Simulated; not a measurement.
**KSbO3 (R-3): V_O (site 2), q = +2**

How does the lattice of KSbO3 (R-3) respond to V_O (site 2) at charge +2, and which states lie at the filling edge? The model is a cell of 40 host atoms with 1 O taken out.

Main program and level: unnamed code; plane-wave PAW DFT, LDA; relaxation and single points of a defect supercell at fixed charge in a uniform background.

## 1. Starting point

The cell holds 39 atoms: 8 K, 8 Sb and 23 O. Cell: a = 10.724 Å, b = 10.724 Å, c = 6.693 Å, α = 66.4°, β = 66.4°, γ = 60.0°. It derives from KSbO3 (space group R-3). Nearest the centre at fractional (0.221, 0.518, 0.692): Sb14 at 1.99 Å, Sb3 at 2.01 Å, O7 at 2.53 Å, K11 at 2.54 Å, K2 at 2.79 Å, O6 at 2.80 Å, O29 at 2.80 Å, O10 at 2.89 Å. The cell carries charge +2.

Coordinates:

```xyz
39
Lattice="-5.3618 9.2870 0.0000 -10.7237 0.0000 0.0000 -2.6809 1.5478 5.9339" Properties=species:S:1:pos:R:3 pbc="T T T"
K    -5.3618    3.0957    5.4942
K    -5.3618    3.0957    0.4396
Sb   -8.0427    4.6435    2.9096
Sb   -2.6809    1.5478    3.0243
O    -4.2738    1.2663    1.8278
O    -6.4498    4.9250    4.1061
O    -7.4901    3.0681    1.8278
O    -3.2336    3.1232    4.1061
O    -4.3216    4.9526    1.8278
O    -6.4021    1.2388    4.1061
K   -10.7237    3.0957    5.4942
K   -10.7237    3.0957    0.4396
Sb  -13.4046    4.6435    2.9096
Sb   -8.0427    1.5478    3.0243
O    -9.6357    1.2663    1.8278
O   -11.8116    4.9250    4.1061
O   -12.8519    3.0681    1.8278
O    -9.6834    4.9526    1.8278
O   -11.7639    1.2388    4.1061
K    -8.0427    7.7391    5.4942
K    -8.0427    7.7391    0.4396
Sb  -10.7237    9.2870    2.9096
Sb   -5.3618    6.1913    3.0243
O    -6.9548    5.9098    1.8278
O    -9.1307    9.5685    4.1061
O   -10.1710    7.7116    1.8278
O    -5.9145    7.7667    4.1061
O    -7.0025    9.5960    1.8278
O    -9.0830    5.8822    4.1061
K   -13.4046    7.7391    5.4942
K   -13.4046    7.7391    0.4396
Sb  -16.0855    9.2870    2.9096
Sb  -10.7237    6.1913    3.0243
O   -12.3166    5.9098    1.8278
O   -14.4926    9.5685    4.1061
O   -15.5328    7.7116    1.8278
O   -11.2763    7.7667    4.1061
O   -12.3643    9.5960    1.8278
O   -14.4448    5.8822    4.1061
```

The host's dielectric constants go in as inputs: (3.51, 3.51, 2.86) for the electrons alone, (8.27, 8.27, 5.66) with the ions, computed on the host (DFPT, LDA).

The cell's shortest repeat is 6.7 Å.

## 2. Relaxing the atoms, LDA

Each atom starts 0.05 Å or so off its site in a random direction. Forces are taken at one point at (¼, ¼, ¼). The cell holds 2 electrons fewer than the neutral one, with a uniform background that keeps it neutral on the whole.

Input file qp2.relax/input.yaml:

```yaml
crystal:
  lattice:
    - [-2.68091384, 4.64347898, -1.0e-08]
    - [-5.36182767, 0.0, 0.0]
    - [-2.68091384, 1.54782634, 5.93385521]
  atoms:
    - { symbol: K, position: [0.35802836, 0.35802836, 0.92591492] }
    - { symbol: K, position: [0.64197164, 0.64197164, 0.07408508] }
    - { symbol: Sb, position: [0.83655347, 0.83655347, 0.49033959] }
    - { symbol: Sb, position: [0.16344653, 0.16344653, 0.50966041] }
    - { symbol: O, position: [0.170029, 0.55805976, 0.30802558] }
    - { symbol: O, position: [0.829971, 0.44194024, 0.69197442] }
    - { symbol: O, position: [0.55805976, 0.96388566, 0.30802558] }
    - { symbol: O, position: [0.44194024, 0.03611434, 0.69197442] }
    - { symbol: O, position: [0.96388566, 0.170029, 0.30802558] }
    - { symbol: O, position: [0.03611434, 0.829971, 0.69197442] }
  supercell: [2, 2, 1]
  defects: [{ vacancy: 17 }]
total_charge: 2
basis:
  ecutwfc: 420
  xc_grid: 2
hamiltonian:
  xc: lda
kpoints:
  mp_grid: { grid: [1, 1, 1], shift: [0.25, 0.25, 0.25] }
scf:
  occupations: { method: fixed }
  max_iter: 100
output:
  forces: true
  charged_corrections: { epsilon: [3.51, 3.51, 2.86], static_epsilon: [8.27, 8.27, 5.66] }
relax:
  f_tol: 0.02
  max_steps: 80
  random_displacement: { amplitude: 0.05, seed: 66 }
checkpoint:
  write: "../qp2.relax.run"
  compress: false
  write_wavefunctions: true
  write_every: 100000
```

Command:

```sh
dft run input.yaml --threads 2 --pin off --max-ram 3768MiB --backend cpu --events-out ev --progress --plain --runs-dir out
```

Numbers of over 12 decimals in the logs are rounded to 6 here.

Log:

```text
[... repeated set-up lines and file paths are left out, and long positions are rounded to six places ...]
Engine: dft, aarch64-unknown-linux-gnu
Pseudopotentials: kind: paw
Pseudopotential: K, paw, valence charge 9, recommended cutoff 420 eV (normal), K.paw
Pseudopotential: Sb, paw, valence charge 15, recommended cutoff 420 eV (normal), Sb.paw
Pseudopotential: O, paw, valence charge 6, recommended cutoff 420 eV (normal), O.paw
Functional definition: SPW92
  exchange = slater_x
  correlation = pw_c
Crystal: 39 atoms, lattice volume = 590.953 Å³
Basis set: ecut = 420 eV, 11495 PW (Γ), exchange–correlation on 144×144×90 points (8 copies of the dense FFT grid, shifted against one another)
Bands: 203, of which v1, the nominal top of the filled ones, is band 164 counted from 1 (163 counted from 0)
Symmetry: 1 space group operations
k-points: 1
Non-local potential: K, projectors of the file, l = 0: 3, l = 1: 2, l = 2: 2
Non-local potential: Sb, projectors of the file, l = 0: 2, l = 1: 2, l = 2: 2, l = 3: 2
Non-local potential: O, projectors of the file, l = 0: 2, l = 1: 2, l = 2: 1
PAW form: soft (Blöchl's): semilocal exchange-correlation on the pseudo side does not see the compensation charge
PAW frozen core: K, regenerated for the run's functional, and the local potential with it (the file was generated under x = pbe(κ = 0.804, μ = 0.219515), c = pbe(β = 0.066725))
PAW frozen core: Sb, regenerated for the run's functional, and the local potential with it (the file was generated under x = pbe(κ = 0.804, μ = 0.219515), c = pbe(β = 0.066725))
PAW frozen core: O, regenerated for the run's functional, and the local potential with it (the file was generated under x = pbe(κ = 0.804, μ = 0.219515), c = pbe(β = 0.066725))
PAW one-centre angular grid: K, 110 points (default); XC on 64 Gauss nodes
PAW one-centre angular grid: Sb, 590 points (default); XC on 64 Gauss nodes
PAW one-centre angular grid: O, 110 points (default); XC on 64 Gauss nodes
Initial density: superposition of atomic densities (neutral atoms scaled as one to the charged cell's electrons: chi_scale 0, normalization atom), corrected by the library's trained network
Initial wavefunctions: pseudopotential atomic-orbital guess
Functional: x = slater, c = lda
SCF iter   1: F=—  HF=-75446.108725 eV  |F-HF|=—  |Δ(HF+E_count)|=         —  Δρ=2.02e-2  dr2=5.50e0  ethr=1.77e-3  ⟨swp⟩=5.0  Hψ=685  notcnv=0  defer=37
preconditioner: auto → Resta (q_TF=auto, 2.473 Å⁻¹)  ε∞=2.8  [insulator: Δε(μ)=1.377 eV  Ē_g=20.622 eV  n_scr=150 (ndim 8)  ℏωp=27.7 eV  f_vac=0.120  ε∞_Penn≈2.8]
SCF iter   2: F=—  HF=-75444.879236 eV  |F-HF|=—  |Δ(HF+E_count)|=    1.23e0  Δρ=1.57e-2  dr2=1.36e0  ethr=1.68e-3  ⟨swp⟩=3.0  Hψ=339  notcnv=0  defer=37
SCF iter   3: F=—  HF=-75444.677846 eV  |F-HF|=—  |Δ(HF+E_count)|=   2.01e-1  Δρ=9.91e-3  dr2=7.83e-1  ethr=4.14e-4  ⟨swp⟩=3.0  Hψ=285  notcnv=0  defer=37
SCF iter   4: F=—  HF=-75444.572994 eV  |F-HF|=—  |Δ(HF+E_count)|=   1.05e-1  Δρ=5.90e-3  dr2=3.43e-1  ethr=2.39e-4  ⟨swp⟩=3.0  Hψ=283  notcnv=0  defer=37
SCF iter   5: F=—  HF=-75444.558601 eV  |F-HF|=—  |Δ(HF+E_count)|=   1.44e-2  Δρ=3.06e-3  dr2=8.29e-2  ethr=1.05e-4  ⟨swp⟩=2.0  Hψ=182  notcnv=0  defer=37
SCF iter   6: F=—  HF=-75444.546896 eV  |F-HF|=—  |Δ(HF+E_count)|=   1.17e-2  Δρ=1.42e-3  dr2=2.45e-2  ethr=2.53e-5  ⟨swp⟩=2.0  Hψ=202  notcnv=0  defer=37
SCF iter   7: F=—  HF=-75444.543551 eV  |F-HF|=—  |Δ(HF+E_count)|=   3.34e-3  Δρ=7.71e-4  dr2=7.37e-3  ethr=7.47e-6  ⟨swp⟩=2.0  Hψ=221  notcnv=0  defer=37
SCF iter   8: F=—  HF=-75444.543286 eV  |F-HF|=—  |Δ(HF+E_count)|=   2.66e-4  Δρ=2.79e-4  dr2=5.99e-4  ethr=2.25e-6  ⟨swp⟩=2.0  Hψ=197  notcnv=0  defer=37
SCF iter   9: F=—  HF=-75444.543298 eV  |F-HF|=—  |Δ(HF+E_count)|=   1.26e-5  Δρ=1.46e-4  dr2=1.86e-4  ethr=1.83e-7  ⟨swp⟩=2.0  Hψ=236  notcnv=0  defer=37
SCF iter  10: F=—  HF=-75444.543289 eV  |F-HF|=—  |Δ(HF+E_count)|=   9.35e-6  Δρ=4.95e-5  dr2=1.64e-5  ethr=5.67e-8  ⟨swp⟩=2.0  Hψ=226  notcnv=0  defer=37
SCF iter  11: F=-75444.543291 eV  HF=-75444.543291 eV  |F-HF|=2.47e-7  |Δ(HF+E_count)|=   2.43e-6  Δρ=2.33e-5  dr2=3.15e-6  ethr=3.05e-9  ⟨swp⟩=4.0  Hψ=584  notcnv=0
SCF 1 converged in 11 iterations: F = -75444.543291 eV  dr2 = 3.15e-6
  greatest PAW one-centre occupation: 1.000 electrons in one spin orbital (limit 2), on the Sb atom at site 32 (counted from 0), in its partial waves of l = 2
relax step   1: F+E_penalty+E_count = -75444.54329097 eV  Δ(F+E_penalty+E_count) = +0.000e0 eV  max|allowed force component| = 4.172e0 eV/Å  Δτ_max = 0.0000 Å  (11 SCF iters, dr2 threshold 1.00e-5 eV, accepted)
[... the SCF cycles and remarks between the steps are left out from here to the last step ...]
relax step   2: F+E_penalty+E_count = -75446.83185663 eV  Δ(F+E_penalty+E_count) = -2.289e0 eV  max|allowed force component| = 2.098e0 eV/Å  Δτ_max = 0.1947 Å  (8 SCF iters, dr2 threshold 1.00e-4 eV, accepted)
relax step   3: F+E_penalty+E_count = -75447.52014219 eV  Δ(F+E_penalty+E_count) = -6.883e-1 eV  max|allowed force component| = 9.008e-1 eV/Å  Δτ_max = 0.1978 Å  (7 SCF iters, dr2 threshold 1.00e-4 eV, accepted)
relax step   4: F+E_penalty+E_count = -75447.70221512 eV  Δ(F+E_penalty+E_count) = -1.821e-1 eV  max|allowed force component| = 2.352e-1 eV/Å  Δτ_max = 0.2000 Å  (7 SCF iters, dr2 threshold 1.00e-4 eV, accepted)
relax step   5: F+E_penalty+E_count = -75447.70753528 eV  Δ(F+E_penalty+E_count) = -5.320e-3 eV  max|allowed force component| = 3.378e-1 eV/Å  Δτ_max = 0.1930 Å  (8 SCF iters, dr2 threshold 3.77e-6 eV, accepted)
relax step   6: F+E_penalty+E_count = -75447.75751479 eV  Δ(F+E_penalty+E_count) = -4.998e-2 eV  max|allowed force component| = 5.261e-2 eV/Å  Δτ_max = 0.1122 Å  (8 SCF iters, dr2 threshold 7.78e-6 eV, accepted)
SCF iter   1: F=—  HF=-75447.763882 eV  |F-HF|=—  |Δ(HF+E_count)|=         —  Δρ=1.96e-3  dr2=1.55e-2  ethr=5.51e-5  ⟨swp⟩=5.0  Hψ=434  notcnv=0  defer=37
SCF iter   2: F=—  HF=-75447.759374 eV  |F-HF|=—  |Δ(HF+E_count)|=   4.51e-3  Δρ=8.70e-4  dr2=2.55e-3  ethr=4.73e-6  ⟨swp⟩=2.0  Hψ=314  notcnv=0  defer=37
SCF iter   3: F=—  HF=-75447.758882 eV  |F-HF|=—  |Δ(HF+E_count)|=   4.92e-4  Δρ=4.59e-4  dr2=1.06e-3  ethr=7.77e-7  ⟨swp⟩=2.0  Hψ=334  notcnv=0  defer=37
SCF iter   4: F=—  HF=-75447.758666 eV  |F-HF|=—  |Δ(HF+E_count)|=   2.16e-4  Δρ=1.34e-4  dr2=7.71e-5  ethr=3.22e-7  ⟨swp⟩=2.0  Hψ=286  notcnv=0  defer=32
SCF iter   5: F=—  HF=-75447.759042 eV  |F-HF|=—  |Δ(HF+E_count)|=   3.76e-4  Δρ=7.06e-5  dr2=2.76e-5  ethr=2.35e-8  ⟨swp⟩=2.0  Hψ=297  notcnv=0  defer=30
SCF iter   6: F=—  HF=-75447.759037 eV  |F-HF|=—  |Δ(HF+E_count)|=   4.88e-6  Δρ=1.92e-5  dr2=1.52e-6  ethr=8.42e-9  ⟨swp⟩=2.0  Hψ=280  notcnv=0  defer=30
SCF iter   7: F=—  HF=-75447.759038 eV  |F-HF|=—  |Δ(HF+E_count)|=   5.23e-7  Δρ=1.21e-5  dr2=7.71e-7  ethr=4.62e-10  ⟨swp⟩=2.0  Hψ=288  notcnv=0  defer=30
SCF iter   8: F=-75447.759037 eV  HF=-75447.759037 eV  |F-HF|=1.05e-9  |Δ(HF+E_count)|=   6.49e-8  Δρ=2.70e-6  dr2=4.53e-8  ethr=3.05e-11  ⟨swp⟩=3.0  Hψ=772  notcnv=0
SCF 7 converged in 8 iterations: F = -75447.759037 eV  dr2 = 4.53e-8
relax step   7: F+E_penalty+E_count = -75447.75903744 eV  Δ(F+E_penalty+E_count) = -1.523e-3 eV  max|allowed force component| = 1.635e-2 eV/Å  Δτ_max = 0.0283 Å  (8 SCF iters, accepted)
NSCF: frozen V_eff on 1 k-points
the band table was solved once a step of the walk had ended and its energy, with any forces and stress, was formed, with the checks that follow a solve (918 applications of the Hamiltonian). They found nothing against the state; [...]
SCF converged after 8 iterations
Free energy (F): -75447.759037 eV
Harris-Foulkes:  -75447.759037 eV  (|F-HF|=1.05e-9)
Internal energy: -75447.759037 eV  (E = F + TS)
E sigma→0 (E₀):  -75447.759037 eV
Fermi energy:    5.408263 eV
--- Per-component energies (eV) ---
  E_band       = -2436.598390
  E_kinetic    = 7730.149421
  E_local      = -30374.751984  (includes V_loc(G=0)·N_el)
  E_nonlocal   = 4272.783682
  E_hartree    = 12665.969192
  E_xc         = -3825.110475
  E_vxc        = -4222.613385  (∫ρ·V_xc dr)
  E_paw        = -44809.435947  (= ΣΔE_a)
  E_vpaw       = -5174.159325  (= ΣTr[D̂ρ^β])
  E_aug_tail   = 0.056540  (compensation charges beyond the density's cutoff)
  E_ewald      = -21116.179247
  E_core_change = 8.759782  (= ΣΔE_core)
  E_smearing   = -0.000000  (= −TS)
  E_closure    = -0.000000  (closes the sum)
  E_deformation_potential = 30.589751  (in the stress; not in F)
  Σ components = -75447.759037   (vs F -75447.759037, Δ=0.00e0)
--- Forces (eV/Å), atoms counted from 1 ---
  atom   1  K     -0.00576227    -0.00140028     0.00230155
  atom   2  K     -0.00148606    -0.00414138    -0.00478894
  atom   3  Sb    -0.01634743    -0.01248219     0.00420517
  atom   4  Sb    -0.00958180    -0.00353004     0.00143421
  atom   5  O      0.00203328     0.00257556     0.00082233
  atom   6  O      0.00997624     0.00171023    -0.00108349
  atom   7  O     -0.00147932     0.00334826    -0.00030365
  atom   8  O      0.00031014    -0.00165998     0.00029036
  atom   9  O      0.00350953    -0.00189400    -0.00452286
  atom  10  O      0.00143788    -0.00503953     0.00422237
  atom  11  K      0.00784873     0.00663279    -0.00159635
  atom  12  K      0.00219654     0.00494906    -0.00037528
  atom  13  Sb     0.01478642     0.00721131     0.00509095
  atom  14  Sb     0.00590590     0.01188511     0.00847059
  atom  15  O     -0.00803139    -0.00261530     0.00147655
  atom  16  O     -0.00618549     0.00250990    -0.00619824
  atom  17  O     -0.00250231    -0.00159855    -0.00193836
  atom  18  O      0.00030134     0.00204176    -0.00475134
  atom  19  O     -0.00817673    -0.00328567     0.00195273
  atom  20  K     -0.00106715    -0.00143259    -0.00050963
  atom  21  K     -0.00435519    -0.00163111    -0.00072850
  atom  22  Sb    -0.00735418    -0.00761913    -0.00497121
  atom  23  Sb    -0.00672467    -0.00198172     0.00089038
  atom  24  O      0.01122589     0.00403205     0.00488282
  atom  25  O      0.00108742     0.00180521     0.00000901
  atom  26  O     -0.00435801    -0.00111057     0.00379728
  atom  27  O     -0.00056638     0.00250258     0.00176508
  atom  28  O      0.00007458    -0.00238804     0.00049955
  atom  29  O     -0.00063585     0.00010974    -0.00214027
  atom  30  K      0.00428332     0.00066832     0.00119730
  atom  31  K     -0.00036018    -0.00118932     0.00030623
  atom  32  Sb     0.01176791     0.00677756    -0.00581627
  atom  33  Sb     0.01104581    -0.00643979     0.00507658
  atom  34  O     -0.00403207    -0.00014166    -0.00349863
  atom  35  O     -0.00198528    -0.00211237    -0.00210329
  atom  36  O      0.00278742    -0.00137887    -0.00027472
  atom  37  O      0.00081163     0.00394792    -0.00000905
  atom  38  O      0.00198543    -0.00117221     0.00106960
  atom  39  O     -0.00242275     0.00357150    -0.00415415
  max |Σ_I F_I| component: 3.91e-5 eV/Å
--- Charged-cell corrections in eV (Makov–Payne, q = +2.000 e, ε = [8.270, 8.270, 5.660]) ---
  F (periodic)     = -75447.759037  (uncorrected; the corrections below are reported, never added to it)
  E_corr1          = +1.330724  (monopole, q²α_M/2ε̄L, of the cell on which ε is isotropic)
  F Makov-Payne    = -75446.428313  (F + E_corr1; no measured alignment; for a localised charge, not one spread in a band: unchecked)
  no potential alignment in this run, which stands beside a crystal: run the host's input off dft write-host-input, and read the two finished runs by dft place-levels (neither reads a slab, a wire or a sheet, whose cell leaves a vacuum)
--- Band table (eV) ---
  k-point 0: bands = ["-22.8830", "-22.8506", "-22.8319", "-22.8221", [... 195 left out ...] "14.8880", "14.9118", "15.0772", "15.2648"]
--- Relaxed structure (7 steps of the walk, 7 accepted, 0 SCFs on fresh bases) ---
  F+E_penalty+E_count = -75447.75903744 eV   max|allowed force component| = 1.635e-2 eV/Å
  atoms:
    - { symbol: K, position: [0.186433, 0.180364, 0.917294] }
    - { symbol: K, position: [0.318058, 0.323430, 0.118236] }
    - { symbol: Sb, position: [0.448696, 0.404898, 0.484813] }
    - { symbol: Sb, position: [0.085822, 0.080686, 0.502437] }
    - { symbol: O, position: [0.081627, 0.280526, 0.300559] }
    - { symbol: O, position: [0.427177, 0.222802, 0.697904] }
    - { symbol: O, position: [0.264025, 0.481832, 0.405128] }
    - { symbol: O, position: [0.219140, 0.024123, 0.688427] }
    - { symbol: O, position: [0.483184, 0.087073, 0.315193] }
    - { symbol: O, position: [0.010572, 0.420539, 0.681806] }
    - { symbol: K, position: [0.178015, 0.681078, 0.907929] }
    - { symbol: K, position: [0.315193, 0.826117, 0.076601] }
    - { symbol: Sb, position: [0.416255, 0.922847, 0.492957] }
    - { symbol: Sb, position: [0.050951, 0.595012, 0.489656] }
    - { symbol: O, position: [0.075326, 0.778527, 0.292081] }
    - { symbol: O, position: [0.409262, 0.727462, 0.696308] }
    - { symbol: O, position: [0.283389, 0.985033, 0.302820] }
    - { symbol: O, position: [0.481325, 0.585599, 0.312389] }
    - { symbol: O, position: [0.027274, 0.910392, 0.678936] }
    - { symbol: K, position: [0.673852, 0.182509, 0.925903] }
    - { symbol: K, position: [0.831840, 0.317108, 0.062032] }
    - { symbol: Sb, position: [0.910503, 0.411202, 0.487036] }
    - { symbol: Sb, position: [0.586603, 0.073334, 0.517255] }
    - { symbol: O, position: [0.594854, 0.272318, 0.299136] }
    - { symbol: O, position: [0.913473, 0.216166, 0.687553] }
    - { symbol: O, position: [0.765569, 0.475116, 0.319290] }
    - { symbol: O, position: [0.726999, 0.018008, 0.690076] }
    - { symbol: O, position: [0.989399, 0.082332, 0.296289] }
    - { symbol: O, position: [0.490411, 0.434679, 0.716835] }
    - { symbol: K, position: [0.678282, 0.677863, 0.933736] }
    - { symbol: K, position: [0.815318, 0.831228, 0.064931] }
    - { symbol: Sb, position: [0.921269, 0.922733, 0.482617] }
    - { symbol: Sb, position: [0.576622, 0.591133, 0.516432] }
    - { symbol: O, position: [0.585160, 0.781793, 0.313588] }
    - { symbol: O, position: [0.926041, 0.717701, 0.699458] }
    - { symbol: O, position: [0.779788, 0.974573, 0.314657] }
    - { symbol: O, position: [0.720142, 0.518379, 0.692716] }
    - { symbol: O, position: [0.978548, 0.579096, 0.283341] }
    - { symbol: O, position: [0.515094, 0.915539, 0.701564] }
```

Wall time 70 s (2 threads of Arm Neoverse V2, shared host); peak memory 0.93 GiB.

Step by step:

```
step  energy less that of the first step (eV)  largest force component (eV/Å)
   1                                   0.0000                          4.1718
   2                                  -2.2886                          2.0984
   3                                  -2.9769                          0.9008
   4                                  -3.1589                          0.2352
   5                                  -3.1642                          0.3378
   6                                  -3.2142                          0.0526
   7                                  -3.2157                          0.0163
```

The atoms that moved most (Å, from the sites as typed, ahead of the random displacement, the mean shift of all atoms taken out):

```
atom      dx      dy      dz  length
  O7  -0.172   0.018   0.567   0.593
Sb14   0.083  -0.310  -0.128   0.345
  K2  -0.122   0.048   0.253   0.285
 Sb3   0.002   0.281  -0.042   0.284
 O29  -0.123  -0.212   0.139   0.281
 O38   0.155  -0.063  -0.155   0.228
 O15   0.107  -0.108  -0.103   0.184
 O26   0.122  -0.101   0.058   0.169
```

The relaxed structure:

```xyz
39
Lattice="-5.3618 9.2870 0.0000 -10.7237 0.0000 0.0000 -2.6809 1.5478 5.9339" Properties=species:S:1:pos:R:3 pbc="T T T"
K    -5.3930    3.1512    5.4431
K    -5.4907    3.1368    0.7016
Sb   -8.0476    4.9174    2.8768
Sb   -2.6724    1.5747    2.9814
O    -4.2517    1.2233    1.7835
O    -6.5507    5.0474    4.1413
O    -7.6688    3.0791    2.4040
O    -3.2793    3.1007    4.0850
O    -4.3695    4.9752    1.8703
O    -6.3943    1.1535    4.0457
K   -10.6922    3.0585    5.3875
K   -10.7544    3.0457    0.4545
Sb  -13.4498    4.6288    2.9251
Sb   -7.9666    1.2311    2.9056
O    -9.5356    1.1516    1.7332
O   -11.8622    4.8786    4.1318
O   -12.8945    3.1005    1.7969
O    -9.6980    4.9536    1.8537
O   -11.7291    1.3042    4.0287
K    -8.0525    7.6912    5.4942
K    -8.0270    7.8213    0.3681
Sb  -10.5972    9.2096    2.8900
Sb   -5.3184    6.2484    3.0693
O    -6.9117    5.9874    1.7750
O    -9.0592    9.5476    4.0798
O   -10.0558    7.6040    1.8946
O    -5.9412    7.8197    4.0948
O    -6.9822    9.6471    1.7581
O    -9.2126    5.6640    4.2536
K   -13.4093    7.7444    5.5407
K   -13.4595    7.6723    0.3853
Sb  -16.1286    9.3028    2.8638
Sb  -10.8154    6.1544    3.0644
O   -12.3619    5.9197    1.8608
O   -14.5368    9.6827    4.1505
O   -15.4756    7.7289    1.8671
O   -11.2773    7.7601    4.1105
O   -12.2164    9.5263    1.6813
O   -14.4606    5.8696    4.1630
```

The largest force component ends at 0.0163 eV/Å, within the tolerance of 0.02 eV/Å. The energy fell by 3.22 eV, counted from the randomly displaced start.

Neighbours of the ideal centre at the end:

```
atom  distance (Å)
  O7         1.938
 Sb3         2.243
Sb14         2.327
 K11         2.458
 O29         2.619
 O35         2.789
  O6         2.808
 O10         2.954
  K2         3.003
```

[end of part 1 of 2]

[Logs are printed without paths, hosts, clocks, repeated set-up lines and the standing remarks that a program may print on its own settings, such as how far it seeks lower states.]

[Hosts, paths, dates, database ids (printed as entryN), source tags and the programs' standing remarks are cut or masked in the printed files.]

[A defect's name tells the site on which it was built; relaxed atoms can leave that site.]

[For some hosts the program warned that the k-mesh of the response run may be too coarse for force constants and the static dielectric constant; such warnings are not shown here.]
